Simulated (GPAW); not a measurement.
# BAs: converging an optical spectrum

Which mesh, basis and number of bands does the spectrum of BAs need?

Main program and level: GPAW 26.7.0; DFT, PBE, plane-wave PAW (GPAW data sets), scalar-relativistic, RPA, optical limit.

### Step 1. Set-up

It takes space group F-43m (No. 216, cubic). Conventional cell: a = 4.777 Å, b = 4.777 Å, c = 4.777 Å, α = 90.00°, β = 90.00°, γ = 90.00°. As has 4 B at 2.07 Å nearest. Nearest to B lie 4 As at 2.07 Å. Farther neighbours are not listed.

### Step 2. Ground state

The self-consistent density comes first; it also tells whether there is a gap, which decides the occupations and the need for a Drude term.

The input, gs.py:

```python
from ase import Atoms
from ase.dft.bandgap import bandgap
from gpaw import GPAW, PW, FermiDirac

atoms = Atoms(['As', 'B'],
              cell=[[0.000000000000, 2.388500000000, 2.388500000000],
                    [2.388500000000, 0.000000000000, 2.388500000000],
                    [2.388500000000, 2.388500000000, 0.000000000000]],
              scaled_positions=[[0.750000000000, 0.750000000000, 0.750000000000],
                                [0.000000000000, 0.000000000000, 0.000000000000]],
              pbc=[True, True, True])
atoms.calc = GPAW(mode=PW(500), xc='PBE', kpts={'size': (8, 8, 8), 'gamma': True},
                  occupations=FermiDirac(0.05), maxiter=150, txt='gs.txt')
print('energy (eV)', atoms.get_potential_energy())
print('Fermi level (eV)', atoms.calc.get_fermi_level())
print('valence electrons', atoms.calc.get_number_of_electrons())
print('gap (eV)', bandgap(atoms.calc, output=None)[0])
print('direct gap (eV)', bandgap(atoms.calc, direct=True, output=None)[0])
atoms.calc.write('gs.gpw')
```

The run is started by

```
$ OMP_NUM_THREADS=1 python gs.py
```

Numbers of over 12 decimals in the logs are rounded to 6 here.

The program printed:

```text
__  _  _
 | _ |_)|_||  |
 |__||  | ||/\| - 26.7.0

Versions:
  Python: 3.12.14
  ASE:    3.29.0
  Numpy:  2.5.5
  Scipy:  1.18.1
  Libxc:  7.0.0

Input parameters:
  mode=PW(ecut=500.0),
  kpts=MonkhorstPack(size=(8, 8, 8), gamma=True),
  maxiter=150,
  occupations=Occupations(name='fermi-dirac', width=0.05, fixmagmom=False),
  xc=XC(name='PBE')

Diagonalizing LCAO Hamiltonian
Converting LCAO to pw mode

[...]
|          6 |        11.270 |     0.000 |
|          7 |        12.707 |     0.000 |

Gap: 1.198 eV
Transition (v -> c):
  (s=0, k=0, n=3, [0.00, 0.00, 0.00]) -> (s=0, k=12, n=4, [0.38, 0.38, 0.00])
Direct/indirect transitions are different
Direct gap: 3.293 eV
Transition at: (s=0, k=0, n=3, [0.00, 0.00, 0.00])

--- standard output ---
energy (eV) -11.392067
Fermi level (eV) 8.558514
valence electrons 8.0
gap (eV) 1.197699
direct gap (eV) 3.292756
[key lines of the parts left out:]
Converged in 8 steps
Free energy:     -11.392067
dipole moment: (-3.209793, -3.209793, -3.209793)  # |e|*Ang
```

Wall time 3.6 s (1 thread of Arm Neoverse V2, shared host); peak memory 0.12 GiB.

There is a gap, 1.20 eV on this mesh (points off the mesh can give less), so no carriers' term is needed.

### Step 3. Bands for the response

At the fixed density, many empty bands are solved on the mesh of the response, since the spectrum sums over them.

The input, nscf.py:

```python
from ase.dft.bandgap import bandgap
from gpaw import GPAW, FermiDirac

calc = GPAW('gs.gpw').fixed_density(kpts={'size': (12, 12, 12), 'gamma': True}, nbands=34, convergence={'bands': 28},
                                    occupations=FermiDirac(0.001), txt='nscf.txt')
print('gap (eV)', bandgap(calc, output=None)[0])
print('direct gap (eV)', bandgap(calc, direct=True, output=None)[0])
print('top band over the Fermi level (eV)', min(calc.get_eigenvalues(kpt=k)[27] for k in range(len(calc.get_ibz_k_points()))) - calc.get_fermi_level())
calc.write('full.gpw', mode='all')
```

The run is started by

```
$ OMP_NUM_THREADS=1 python nscf.py
```

The program printed:

```text
Diagonalizing LCAO Hamiltonian
Converting LCAO to pw mode
convergence criteria:
- Maximum integral of absolute [eigenst]ate change: 4e-08 eV^2 / valence electron
maximum number of iterations: 150

SCF iterations
|iter     |      energy | eigst |  dens |
|iter:   1||             | +3.65 |       |
|iter:   2||             | +2.04 |       |
|iter:   3||             | +0.10 |       |
[...]
|iter:  10||             | -6.73 |       |
|iter:  11||             | -7.29 |       |
|iter:  12||             | -7.79c|       |
SCF steps: 12
  __  _  _
 | _ |_)|_||  |
 |__||  | ||/\| - 26.7.0

Versions:
  Python: 3.12.14
  ASE:    3.29.0
  Numpy:  2.5.5
  Scipy:  1.18.1
  Libxc:  7.0.0

Input parameters:
  mode=PW(ecut=500.0),
  convergence={'bands': 28},
  gpts=array([18, 18, 18]),
  kpts=MonkhorstPack(size=(12, 12, 12), gamma=True),
  maxiter=150,
  nbands=34,
  occupations=Occupations(name='fermi-dirac', width=0.001, fixmagmom=False),
  parallel={},
  xc=XC(name='PBE')

--- standard output ---
gap (eV) 1.190634
direct gap (eV) 3.292756
top band over the Fermi level (eV) 37.515663
```

It took 33 s on 1 thread; peak memory 0.17 GiB.

### Step 4. Dielectric function, RPA

Local fields let the induced charge screen the field inside the cell, which as a rule lowers ε, most along directions where the density is uneven.

The input, df.py:

```python
from gpaw.response.df import DielectricFunction

df = DielectricFunction('full.gpw', frequencies={'type': 'nonlinear', 'domega0': 0.03, 'omega2': 8},
                        ecut=60,
                        eta=0.15,
                        nbands=28,
                        txt='df.txt')
for direction in ['x']:
    df.get_dielectric_function(xc='RPA', direction=direction, filename=f'df_{direction}.csv')
```

The run is started by

```
$ OMP_NUM_THREADS=1 python df.py
```

The program printed:

```text
Using integrator: PointIntegrator
NonLinearFrequencyDescriptor(from 0.000 to 65.973 eV, 499 points)
Nonperiodic BCs:  [False False False]
Using integrator: PointIntegrator
NonLinearFrequencyDescriptor(from 0.000 to 65.973 eV, 499 points)
Nonperiodic BCs:  [False False False]

Calculating chi0 body with:
    Ground state adapter containing:
    Number of spins: 1
    Number of kpoints: 1728
    Number of irreducible kpoints: 72
    Number of completely occupied states: 4
    Number of partially occupied states: 4

    Linear response parametrization:
    q_c: [0.0, 0.0, 0.0]
[...]
Calculating chi0 optical extensions with:
    Ground state adapter containing:
    Number of spins: 1
    Number of kpoints: 1728
    Number of irreducible kpoints: 72
    Number of completely occupied states: 4
    Number of partially occupied states: 4

    Linear response parametrization:
    Number of frequency points: 499
    Planewave cutoff: 60.0
    Number of bands: 28
    Number of planewaves: 27
    Broadening (eta): 0.15
Integrating chi0 head and wings.

Symmetries of q_c:
    Direct symmetries (Uq -> q): 24
    Indirect symmetries (TUq -> q): 24
In total 48 allowed symmetries.

72 groups of equivalent kpoints. 95.833333% reduction.

Integral kind: spectral function wings
```

The job ended after 3.8 s (1 thread; peak memory 0.21 GiB).

The Im ε, E ∥ x has structure finer than the step of the table below, so its rows give means over 0.5 eV, whole bins alone (the curve runs from 0 to 15.0 eV). Peaks (eV: height): 5.56: 31.0, 6.60: 21.3.

Values under the direct gap are tails of Lorentzian lines. Im ε, E ∥ x against photon energy; means over each step:

```
photon energy (eV)  Im ε, E ∥ x
               0.5       0.0432
               1.0       0.0924
               1.5        0.156
               2.0        0.252
               2.5        0.430
               3.0         1.02
               3.5         3.81
               4.0         8.38
               4.5         11.6
               5.0         15.6
               5.5         25.6
               6.0         15.3
               6.5         18.5
               7.0         11.8
               7.5         7.64
               8.0         5.16
               8.5         4.00
               9.0         4.97
               9.5         3.41
              10.0         2.54
              10.5         1.58
              11.0         1.61
              11.5         1.86
              12.0         1.58
              12.5         1.41
              13.0         1.05
              13.5         1.11
              14.0         1.10
              14.5        0.763
```

### Step 5. K-mesh of the sum at mesh points

A plain sum over mesh points converges slowly, because sharp features of the joint density of states are sampled at few places.

df.py: that of step 4 with these lines changed.

```diff
@@ -5,3 +5,3 @@
                         eta=0.15,
-                        nbands=28,
+                        nbands=20,
                         txt='df.txt')
```

Each run of this series follows a band step on its own mesh, and only the first axis is run.

```
k-mesh of the sum at mesh points  electronic dielectric constant ε∞, mean over x, y and z (by symmetry where fewer were run)  against the last (%)  curve against the last (%)   time  memory (GiB)
                           5×5×5                                                                                       12.01                +27.73                        57.3    5 s           0.2
                           6×6×6                                                                                       10.77                +14.62                        43.9  6.4 s           0.2
                           9×9×9                                                                                       9.576                 +1.88                        25.2   11 s           0.2
                        12×12×12                                                                                       9.399                 +0.00                         0.0   37 s          0.21
```

The curve's departure is the area between Im ε of a run and of the last, over the area under the last, as far as both reach. Times are for 1 thread of Arm Neoverse V2, shared host, the bands' step included.

The Im ε has structure finer than the step of the table below, so its rows give means over 0.5 eV, whole bins alone (the curve runs from 0 to 15.0 eV). Peaks (eV: height): 5×5×5 4.16: 29.9, 5.56: 62.0; 9×9×9 5.56: 36.1, 7.44: 16.2; 12×12×12 5.56: 31.0, 6.60: 21.3.

The runs together. The Im ε by photon energy; means over each step:

```
photon energy (eV)   5×5×5   9×9×9  12×12×12
               0.5  0.0685  0.0454    0.0432
               1.0   0.148  0.0972    0.0924
               1.5   0.258   0.165     0.156
               2.0   0.438   0.268     0.252
               2.5   0.847   0.467     0.430
               3.0    3.44    1.23      1.02
               3.5    6.35    3.93      3.81
               4.0    18.3    9.74      8.38
               4.5    20.0    13.9      11.6
               5.0    19.2    14.7      15.6
               5.5    46.9    28.6      25.6
               6.0    16.6    12.7      15.3
               6.5    11.6    10.9      18.5
               7.0    3.86    12.0      11.8
               7.5    3.62    13.8      7.64
               8.0    1.96    7.48      5.16
               8.5    2.99    4.23      4.00
               9.0    3.78    2.37      4.97
               9.5    2.64    2.09      3.41
              10.0    3.17    1.93      2.54
              10.5    4.47    2.47      1.58
              11.0    4.39    2.19      1.61
              11.5    2.17    2.22      1.86
              12.0    1.94    1.55      1.58
              12.5    1.14    1.02      1.41
              13.0    1.07    1.18      1.05
              13.5   0.713    1.16      1.11
              14.0   0.402   0.951      1.10
              14.5   0.344   0.846     0.763
```

The last two runs still differ by 1.9 %, so the k-mesh of the sum at mesh points isn't converged to 1 % within this series. The curve still moves by 25 % between the last two runs.

### Step 6. Number of bands

Each empty band adds transitions at higher energy and a little to the static response.

df.py: that of step 5 with these lines changed.

```diff
@@ -5,3 +5,3 @@
                         eta=0.15,
-                        nbands=20,
+                        nbands=6,
                         txt='df.txt')
```

The other runs of the series differ from it in this setting alone.

```
number of bands  electronic dielectric constant ε∞, mean over x, y and z (by symmetry where fewer were run)  against the last (%)  time  memory (GiB)
        6 bands                                                                                       8.436                -10.25  35 s           0.2
        8 bands                                                                                       9.271                 -1.36  35 s           0.2
       11 bands                                                                                       9.369                 -0.32  35 s           0.2
       18 bands                                                                                       9.387                 -0.13  36 s          0.21
       28 bands                                                                                       9.399                 +0.00  37 s          0.21
```

Times are for 1 thread of Arm Neoverse V2, shared host, the bands' step included.

The runs together. Table of Im ε by photon energy; read off at these points:

```
photon energy (eV)  6 bands  11 bands  28 bands
              0.00        0         0         0
              0.25   0.0197    0.0211    0.0212
              0.50   0.0400    0.0428    0.0430
              0.75   0.0617    0.0660    0.0662
              1.00   0.0855    0.0915    0.0918
              1.25    0.112     0.120     0.121
              1.50    0.144     0.154     0.155
              1.75    0.183     0.196     0.196
              2.00    0.232     0.248     0.249
              2.25    0.297     0.318     0.319
              2.50    0.389     0.419     0.420
              2.75    0.536     0.580     0.582
              3.00    0.823     0.906     0.909
              3.25     1.62      1.86      1.87
              3.50     3.30      3.53      3.54
              3.75     6.02      6.72      6.75
              4.00     8.03      8.38      8.41
              4.25     9.40      9.80      9.84
              4.50     11.5      12.1      12.2
              4.75     12.5      13.2      13.3
              5.00     14.0      14.4      14.5
```

From 11 bands on, the result stays within 1 % of the last run, at 96 % of its time.

### Step 7. Local-field cutoff

This series holds local fields. The dielectric matrix grows with this cutoff, and its cost grows faster.

The input, df.py:

```python
from gpaw.response.df import DielectricFunction

df = DielectricFunction('full.gpw', frequencies={'type': 'nonlinear', 'domega0': 0.03, 'omega2': 8},
                        ecut=10,
                        eta=0.15,
                        nbands=28,
                        txt='df.txt')
for direction in ['x']:
    df.get_dielectric_function(xc='RPA', direction=direction, filename=f'df_{direction}.csv')
```

The other runs of the series differ from it in this setting alone.

```
local-field cutoff  electronic dielectric constant ε∞, mean over x, y and z (by symmetry where fewer were run)  against the last (%)  main peak (eV)  curve against the last (%)  time  memory (GiB)
             10 eV                                                                                       10.02                +10.27            5.54                        13.8  36 s           0.2
             20 eV                                                                                       9.606                 +5.75            5.55                        10.4  37 s           0.2
             40 eV                                                                                       9.591                 +5.58            5.55                        10.2  37 s           0.2
             60 eV                                                                                       9.399                 +3.47            5.57                         6.0  37 s          0.21
            100 eV                                                                                       9.108                 +0.26            5.58                         0.5  37 s          0.27
            150 eV                                                                                       9.084                 +0.00            5.58                         0.0  39 s          0.48
```

Times are for 1 thread of Arm Neoverse V2, shared host, the bands' step included.

The Im ε has structure finer than the step of the table below, so its rows give means over 0.5 eV, whole bins alone (the curve runs from 0 to 15.0 eV). Peaks (eV: height): 10 eV 5.56: 33.9, 6.55: 22.9; 60 eV 5.56: 31.0, 6.60: 21.3; 150 eV 5.56: 29.1, 6.60: 21.4.

The runs together. Im ε against photon energy; means over each step:

```
photon energy (eV)   10 eV   60 eV  150 eV
               0.5  0.0473  0.0432  0.0405
               1.0   0.101  0.0924  0.0864
               1.5   0.171   0.156   0.146
               2.0   0.276   0.252   0.235
               2.5   0.472   0.430   0.399
               3.0    1.11    1.02   0.934
               3.5    4.17    3.81    3.46
               4.0    9.22    8.38    7.63
               4.5    13.0    11.6    10.5
               5.0    18.0    15.6    14.1
               5.5    28.4    25.6    23.9
               6.0    16.3    15.3    15.0
               6.5    20.0    18.5    18.3
               7.0    11.3    11.8    12.3
               7.5    7.58    7.64    8.02
               8.0    5.20    5.16    5.40
               8.5    4.21    4.00    4.06
               9.0    4.95    4.97    5.18
               9.5    3.25    3.41    3.66
              10.0    2.40    2.54    2.76
              10.5    1.56    1.58    1.69
              11.0    1.67    1.61    1.66
              11.5    1.86    1.86    1.95
              12.0    1.55    1.58    1.67
              12.5    1.38    1.41    1.49
              13.0    1.06    1.05    1.10
              13.5    1.12    1.11    1.15
              14.0    1.08    1.10    1.14
              14.5   0.741   0.763   0.798
```

From 100 eV on, the result stays within 1 % of the last run, at 95 % of its time. The whole curve is within 5 % from 100 eV on. The first run holds no local fields at all, since the cutoff lies under the shortest reciprocal vector.

### Step 8. Results

```yaml
k_mesh_of_the_sum_at_mesh_points: not converged (9.399, 37 s)
number_of_bands: 11 bands (9.369, 35 s)
local_field_cutoff: 100 eV (9.108, 37 s)
```

What this shows: Settings that hold the static response within 1 %: local-field cutoff: 100 eV; number of bands: 11 bands. Not converged here: k-mesh of the sum at mesh points. The static response is most sensitive to the k-mesh of the sum at mesh points, where the cheapest run is off by 27.7 %. For the whole curve within 5 %: local-field cutoff: 100 eV. Converging each setting alone doesn't prove that they hold together. Convergence concerns the numerics only. Excitons and phonon-assisted transitions are missing; PBE gaps are as a rule too small, which pulls the onset down and ε∞ up. The sum runs over mesh points, so small or evenly spaced maxima can still be ripples of the mesh.

[Machine, clock and banner lines and Python warnings are left out of the logs.]

[Logs are printed without paths, hosts, clocks, repeated set-up lines and the standing remarks that a program may print on its own settings, such as how far it seeks lower states.]

[Hosts, paths, dates, database ids (printed as entryN), source tags and the programs' standing remarks are cut or masked in the printed files.]
